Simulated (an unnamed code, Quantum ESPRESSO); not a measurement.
# CaF2 (Fluorite): third-order response, part 3 of 3

Which lines does CaF2 (Fluorite) show in Raman and infrared spectra?

Quantum ESPRESSO 8.0 development, patched; DFT LDA, scalar-relativistic, plane waves, PseudoDojo norm-conserving pseudopotentials.

So far. Step 6 (Modes with the sum rule): The rule moves no optical mode by more than 0.1 cm⁻¹. Step 9 (The LO-TO splitting (1 0 0)): The field moves one mode, from 279 to 488 cm⁻¹; the others stay.

### 10. The same in the unnamed code

A second program on the same cell, potentials, cutoff and meshes tests the implementation of the phonon response, not its convergence. Its field response is summed in its own way. Its k mesh is centred on Γ.

This step: DFT LDA, scalar-relativistic, plane waves, PseudoDojo norm-conserving pseudopotentials (unnamed code).

Contents of input.yaml:

```yaml
crystal:
  lattice:
    - [-2.660210979, 0.0, 2.660210979]
    - [0.0, 2.660210979, 2.660210979]
    - [-2.660210979, 2.660210979, 0.0]
  atoms:
    - { symbol: Ca, position: [0.0, 0.0, 0.0] }
    - { symbol: F, position: [0.75, 0.75, 0.75] }
    - { symbol: F, position: [0.25, 0.25, 0.25] }
kpoints:
  mp_grid: { grid: [8, 8, 8] }
hamiltonian:
  xc: lda
  pseudopotentials: { kind: nc, accuracy: standard }
scf:
  occupations: { method: fixed }
output:
  eigenvalues: true
basis:
  ecutwfc: 1142.878
phonons:
  method: dfpt
  dielectric: true
  rigid_motions: translations
  raman: true
```

Run with:

```sh
> dft run input.yaml --threads 2 --pin off --max-ram 4096MiB --backend cpu --events-out ev --progress --plain --runs-dir out
```

Output:

```text
Warning: basis.ecutwfc = 1142.878 eV is below the records' recommended 1142.878222 eV, and the density's cutoff is lower with it unless basis.ecutrho_ratio is high enough to keep the records' density cutoff: compare with a run at a higher cutoff
Engine: dft, x86_64-unknown-linux-gnu
Pseudopotentials: kind: nc
Pseudopotential: Ca, nc, valence charge 10, recommended cutoff 979.609905 eV (normal), Ca.nc.paw (PseudoDojo's, or run here from an input of PseudoDojo's; its table is named by hamiltonian.pseudopotentials.accuracy)
Pseudopotential: F, nc, valence charge 7, recommended cutoff 1142.878222 eV (normal), F.nc.paw (PseudoDojo's, or run here from an input of PseudoDojo's; its table is named by hamiltonian.pseudopotentials.accuracy)
Functional definition: SPW92
  exchange = slater_x
  correlation = pw_c
Crystal: 3 atoms, lattice volume = 37.651 Å³
Basis set: ecut = 1142.878 eV, 3287 PW (Γ), exchange–correlation on 90×90×90 points (8 copies of the dense FFT grid, shifted against one another)
Bands: 16, of which v1, the nominal top of the filled ones, is band 12 counted from 1 (11 counted from 0)
Symmetry: 48 space group operations
k-points: 95 of 512 (irreducible under 4 space group operations, time reversal used)
Non-local potential: Ca, projectors of the file, l = 0: 2, l = 1: 2, l = 2: 2
Non-local potential: F, projectors of the file, l = 0: 2, l = 1: 2, l = 2: 1
Initial density: superposition of atomic densities (chi_scale 0.1, normalization cell, long waves kept (reshape's long-wave potential 0.00 eV rms))
Initial wavefunctions: pseudopotential atomic-orbital guess
Functional: x = slater, c = lda
SCF iter   1: F=—  HF=-2400.770694 eV  |F-HF|=—  |Δ(HF+E_count)|=         —  Δρ=1.69e-1  dr2=1.03e1  ethr=3.10e-3  ⟨swp⟩=6.8  Hψ=8941  notcnv=0  defer=135
preconditioner: auto → none  [insulator: Δε(μ)=4.556 eV  Ē_g=16.061 eV  n_scr=14 (ndim 8)  ℏωp=28.4 eV  f_vac=0.000  ε∞_Penn≈4.1]
SCF iter   2: F=—  HF=-2398.198200 eV  |F-HF|=—  |Δ(HF+E_count)|=    2.57e0  Δρ=1.02e-1  dr2=2.52e0  ethr=3.10e-3  ⟨swp⟩=4.1  Hψ=4520  notcnv=0  defer=52
SCF iter   3: F=—  HF=-2397.421089 eV  |F-HF|=—  |Δ(HF+E_count)|=   7.77e-1  Δρ=1.39e-2  dr2=6.94e-2  ethr=3.10e-3  ⟨swp⟩=3.0  Hψ=3245  notcnv=0  defer=143
SCF iter   4: F=—  HF=-2397.406956 eV  |F-HF|=—  |Δ(HF+E_count)|=   1.41e-2  Δρ=6.03e-3  dr2=8.85e-3  ethr=2.89e-4  ⟨swp⟩=3.6  Hψ=3216  notcnv=0  defer=182
SCF iter   5: F=—  HF=-2397.404980 eV  |F-HF|=—  |Δ(HF+E_count)|=   1.98e-3  Δρ=1.10e-3  dr2=3.84e-4  ethr=3.69e-5  ⟨swp⟩=3.6  Hψ=3203  notcnv=0  defer=183
SCF iter   6: F=—  HF=-2397.404845 eV  |F-HF|=—  |Δ(HF+E_count)|=   1.35e-4  Δρ=2.20e-4  dr2=2.00e-5  ethr=1.60e-6  ⟨swp⟩=2.8  Hψ=2618  notcnv=0  defer=183
SCF iter   7: F=—  HF=-2397.404840 eV  |F-HF|=—  |Δ(HF+E_count)|=   4.98e-6  Δρ=6.18e-5  dr2=9.99e-7  ethr=8.35e-8  ⟨swp⟩=2.9  Hψ=2781  notcnv=0  defer=157
SCF iter   8: F=—  HF=-2397.404918 eV  |F-HF|=—  |Δ(HF+E_count)|=   7.86e-5  Δρ=3.20e-6  dr2=7.49e-10  ethr=4.16e-9  ⟨swp⟩=2.8  Hψ=2777  notcnv=0  defer=53
SCF iter   9: F=—  HF=-2397.404918 eV  |F-HF|=—  |Δ(HF+E_count)|=   1.01e-9  Δρ=6.56e-7  dr2=1.56e-10  ethr=1.00e-12  ⟨swp⟩=10.8  Hψ=12682  notcnv=0
SCF iter  10: F=-2397.404918 eV  HF=-2397.404918 eV  |F-HF|=2.27e-12  |Δ(HF+E_count)|=  8.23e-11  Δρ=6.73e-8  dr2=1.54e-12  ethr=1.00e-12  ⟨swp⟩=6.9  Hψ=7764  notcnv=0
SCF 1 converged in 10 iterations: F = -2397.404918 eV  dr2 = 1.54e-12
DFPT response loops at Γ: preconditioner auto → none (the input reference at scf.mixing.eps_inf says where Resta's filter doesn't serve); β = 0.50; Broyden in place of MSR1
── the response to a field inside a basis, on 8×8×8 k-points: an SCF that follows is theirs, and a resumed run solves both again ──
Bands: 13, of which v1, the nominal top of the filled ones, is band 12 counted from 1 (11 counted from 0)
k-points: 60 of 512 (irreducible under 12 space group operations)
Initial density: handed on by an earlier stage of this run
Initial wavefunctions: pseudopotential atomic-orbital guess (no wavefunctions were taken with the density)
Eigensolver: Dense (60 Hₖ)
SCF iter   1: F=—  HF=-2397.400615 eV  |F-HF|=—  |Δ(HF+E_count)|=         —  Δρ=1.24e-4  dr2=4.70e-7  ethr=1.00e-1
preconditioner: auto → none  [insulator: Δε(μ)=7.572 eV  Ē_g=17.351 eV  n_scr=14 (ndim 8)  ℏωp=28.4 eV  f_vac=0.097  ε∞_Penn≈3.7]
SCF iter   2: F=—  HF=-2397.400616 eV  |F-HF|=—  |Δ(HF+E_count)|=   1.15e-6  Δρ=6.23e-5  dr2=1.19e-7  ethr=1.96e-9
SCF iter   3: F=—  HF=-2397.400616 eV  |F-HF|=—  |Δ(HF+E_count)|=   3.89e-7  Δρ=8.07e-7  dr2=1.40e-10  ethr=4.96e-10
SCF iter   4: F=-2397.400616 eV  HF=-2397.400616 eV  |F-HF|=2.73e-11  |Δ(HF+E_count)|=  3.09e-11  Δρ=3.90e-7  dr2=3.28e-11  ethr=1.00e-12
SCF 1 converged in 4 iterations: F = -2397.400616 eV  dr2 = 3.28e-11
DFPT response loops at Γ: mixed as the last ones told, above
DFPT response loops at Γ: mixed as the last ones told, above
DFPT response loops at Γ: mixed as the last ones told, above
SCF converged after 10 iterations
Free energy (F): -2397.404918 eV
Harris-Foulkes:  -2397.404918 eV  (|F-HF|=2.27e-12)
Internal energy: -2397.404918 eV  (E = F + TS)
E sigma→0 (E₀):  -2397.404918 eV
Fermi energy:    3.767983 eV
--- Per-component energies (eV) ---
  E_band       = -170.640777
  E_kinetic    = 1244.879618
  E_local      = -1989.267956  (includes V_loc(G=0)·N_el)
  E_nonlocal   = -62.513806
  E_hartree    = 581.720022
  E_xc         = -495.367420
  E_vxc        = -527.178700  (∫ρ·V_xc dr)
  E_ewald      = -1676.855376
  E_smearing   = -0.000000  (= −TS)
  E_closure    = -0.000000  (closes the sum)
  Σ components = -2397.404918   (vs F -2397.404918, Δ=0.00e0)
--- Band table (eV; the first three rows and the last of 95) ---
  k-point 0: bands = [... 8 lower, 1.3532, 3.4972, 3.4972, 3.4972, 11.1949, 13.1230, 13.1230, 15.6062]
  k-point 1: bands = [... 8 lower, 1.5116, 3.2929, 3.4158, 3.4158, 11.6122, 13.1647, 13.1647, 15.4348]
  k-point 2: bands = [... 8 lower, 1.8847, 2.8678, 3.2129, 3.2129, 12.5317, 13.2616, 13.2616, 15.1545]
  k-point 94: bands = [... 8 lower, 1.9920, 3.3485, 3.3485, 3.7680, 11.8714, 13.6865, 14.2261, 15.1510]
--- Phonons (Γ-DFPT): 2 representative perturbations + reference, on 95 of 512 k-points (Σ response iterations 6) ---
  k mesh reduced under 4 symmetry operations, with k and −k counted as one. Each operation leaves every solved perturbation unchanged. A smaller set is not considered because the run solves the response to a homogeneous field
  ASR residual: 5.924e-5 → 0.000e0 eV/Å²; symmetrization residual: 1.588e-6 eV/Å²
  ASR residual per site (eV/Å²): 5.92e-5 1.07e-6 1.07e-6
  Γ frequencies (cm⁻¹): 0.00 0.00 0.00 278.82 278.82 278.82 339.65 339.65 339.65
  ε∞ (high-frequency dielectric tensor):
        2.364851     0.000000     0.000000
        0.000000     2.364851    -0.000000
        0.000000     0.000000     2.364851
  ε⁰ (static dielectric tensor: ions relaxed, cell fixed):
        7.255652    -0.000000     0.000000
       -0.000000     7.255652     0.000000
        0.000000     0.000000     7.255652
  ε⁰ − ε∞ (ionic part):
        4.890801    -0.000000     0.000000
       -0.000000     4.890801     0.000000
        0.000000     0.000000     4.890801
  softest optical mode at Γ: 278.82 cm⁻¹; the repairs (sum rule, projections) moved no ω² at Γ by more than (0.78 cm⁻¹)²
  Born effective charges Z* (e; rows j = field, columns β = displacement):
    site 0:
         2.38210   -0.00000    0.00000
        -0.00000    2.38210    0.00000
        -0.00000   -0.00000    2.38210
    site 1:
        -1.19105    0.00000    0.00000
        -0.00000   -1.19105   -0.00000
         0.00000    0.00000   -1.19105
    site 2:
        -1.19105   -0.00000   -0.00000
         0.00000   -1.19105   -0.00000
        -0.00000   -0.00000   -1.19105
  Z* charge neutrality: 1.115e-5 e pre-enforcement
  k-mesh period / interband length: 30.1 Å / 0.87 Å = 34.71 at k = (0.0000, 0.0000, 0.0000), direct gap 7.698 eV — 14 or more, which is no proof of convergence
  Raman tensors (in the event stream and the table raman_tensors.tsv): an entry may err by 2.6e-4 Å², one of the second-order susceptibility by 5.4e-20 pm/V (basis, points and sum rule); their sum over the sites missed zero by 1.388e-17 Å² ahead of its enforcement
  optical modes at Γ without the LO–TO term, one row a degenerate level:
      ω (cm⁻¹)  modes    IR ((D/Å)²/amu)  static Raman (Å⁴/amu)  depolarisation
        278.82      3            20.1354                 0.0000               —
        339.65      3             0.0000                 2.8471           0.750
  optical modes at Γ + LO–TO along q̂ = [1.0000, 0.0000, 0.0000]:
      ω (cm⁻¹)  modes    IR ((D/Å)²/amu)  static Raman (Å⁴/amu)  depolarisation
        278.82      2            13.4236                 0.0000               —
        339.65      3             0.0000                 2.8471           0.750
        488.38      1             6.7118                 0.0000               —
  optical modes at Γ + LO–TO along q̂ = [0.0000, 1.0000, 0.0000]:
      ω (cm⁻¹)  modes    IR ((D/Å)²/amu)  static Raman (Å⁴/amu)  depolarisation
        278.82      2            13.4236                 0.0000               —
        339.65      3             0.0000                 2.8471           0.750
        488.38      1             6.7118                 0.0000               —
  optical modes at Γ + LO–TO along q̂ = [0.0000, 0.0000, 1.0000]:
      ω (cm⁻¹)  modes    IR ((D/Å)²/amu)  static Raman (Å⁴/amu)  depolarisation
        278.82      2            13.4236                 0.0000               —
        339.65      3             0.0000                 2.8471           0.750
        488.38      1             6.7118                 0.0000               —
```

Elapsed: 2.6 min, on 2 threads of AMD EPYC 9R14 (Zen 4), shared host; peak memory 1.1 GiB.

Numbers from this step:

| Property | Result |
| --- | --- |
| sum-rule residual before enforcement | 5.92e-5 eV/Å² |
| miss of the charge sum rule | 1.12e-5 e |
| mean static dielectric constant | 7.256 |

Transverse modes. Lines of the infrared spectrum (strongest = 100):

| position (cm⁻¹) | label | IR intensity ((D/Å)²/amu), degenerate modes summed, relative |
| --- | --- | --- |
| 279 | T1u | 100 |
| 340 | T2g | 0.0 |

Activity x (w_L - w)^4 (n + 1)/w, 532 nm, 300 K. Lines of the Raman spectrum (strongest = 100):

| position (cm⁻¹) | label | Stokes intensity, strongest 100 |
| --- | --- | --- |
| 279 | T1u | 0.0 |
| 340 | T2g | 100 |

### 11. The two compared: QE PseudoDojo and the unnamed code, PseudoDojo

Numbers from this step:

```
root-mean-square difference : 0.05 cm⁻¹
largest difference          : 0.07 cm⁻¹
```

Frequencies side by side, by row:

| q (reciprocal lattice) | mode | QE PseudoDojo (cm⁻¹) | unnamed code, PseudoDojo (cm⁻¹) |
| --- | --- | --- | --- |
| 0 0 0 | 1 | 0 | 0 |
| 0 0 0 | 2 | 0 | 0 |
| 0 0 0 | 3 | 0 | 0 |
| 0 0 0 | 4 | 278.8 | 278.8 |
| 0 0 0 | 5 | 278.8 | 278.8 |
| 0 0 0 | 6 | 278.8 | 278.8 |
| 0 0 0 | 7 | 339.6 | 339.6 |
| 0 0 0 | 8 | 339.6 | 339.6 |
| 0 0 0 | 9 | 339.6 | 339.6 |

The two runs side by side. Further quantities:

| quantity | QE PseudoDojo | unnamed code, PseudoDojo |
| --- | --- | --- |
| mean ε∞ | 2.365 | 2.365 |
| largest Born charge in size (e; the first before, the second after the charge sum rule) | 2.382 | 2.382 |
| summed IR intensity ((D/Å)²/amu) | 20.14 | 20.14 |
| summed Raman activity (Å⁴/amu) | 2.85 | 2.85 |

At the zone centre the largest difference (acoustic modes at Γ apart) is 0.02 % of the highest mode.

### 12. Outcome

```
space group after relaxation                                           : Fm-3m
volume per atom                                                        : 12.6 Å³
gap on the k-mesh                                                      : 7.43 eV
highest optical zone-centre mode (no LO-TO term)                       : 339.6 cm⁻¹
lowest optical zone-centre mode                                        : 278.8 cm⁻¹
highest mode moved by the LO-TO term                                   : 488.4 cm⁻¹
mean high-frequency dielectric constant                                : 2.36
largest Born charge in size (third of the trace)                       : 2.38 e
mean static dielectric constant                                        : 7.26
imaginary optical modes at the zone centre (no q mesh in this session) : none
largest difference from the unnamed code, PseudoDojo                             : 0.07 cm⁻¹
```

**Reading.** The largest Raman activity of CaF2 (Fluorite) lies at 340 cm⁻¹ and the strongest infrared line at 279 cm⁻¹ (transverse modes). At the LDA level the optical modes of CaF2 (Fluorite) at the zone centre (no LO-TO term) run from 279 to 340 cm⁻¹. Along the directions run, the highest mode that the macroscopic field moves lies at 488 cm⁻¹. Lattice motion raises the mean dielectric constant from 2.365 to 7.255. The Born charge of Ca is 2.382 e against a formal charge of +2, somewhat above it. Of the 6 optical modes, 3 are infrared active alone and 3 are Raman active alone; inversion symmetry keeps the two sets apart. QE PseudoDojo and the unnamed code, PseudoDojo agree to 0.07 cm⁻¹ (0.02 % of the highest mode compared) on all solved modes but the acoustic ones at Γ, without the LO-TO term. These are harmonic frequencies at zero temperature: anharmonic shifts and linewidths and thermal expansion are left out. The build is a development version in which the Raman tensors of release 7.5 are mended; dynmat.x leaves out the electro-optic term of LO lines.

Computed beside measured:

| quantity | measured | LDA PseudoDojo norm-conserving, Quantum ESPRESSO | LDA PseudoDojo norm-conserving |
| --- | --- | --- | --- |
| static dielectric constant (mean of the tensor) | 6.505 | 7.26 (+11.5 %) | 7.26 (+11.5 %) |

Measured values from arxiv:1209.0110 (2012).

**Verdict.** The static dielectric constant is off by +11.5 % at LDA PseudoDojo norm-conserving, Quantum ESPRESSO: fair agreement. The grades are ours: good and fair within 10 and 25 % for the static dielectric constant. For static dielectric constant the calculation has a static lattice, without zero-point motion or thermal expansion (measured at up to 81 K).

[Host names and launcher messages were left out of these logs when they were recorded.]

[Logs are printed without paths, hosts, clocks, repeated set-up lines and the standing remarks that a program may print on its own settings, such as how far it seeks lower states.]

[Hosts, paths, dates, database ids (printed as entryN), source tags and the programs' standing remarks are cut or masked in the printed files.]
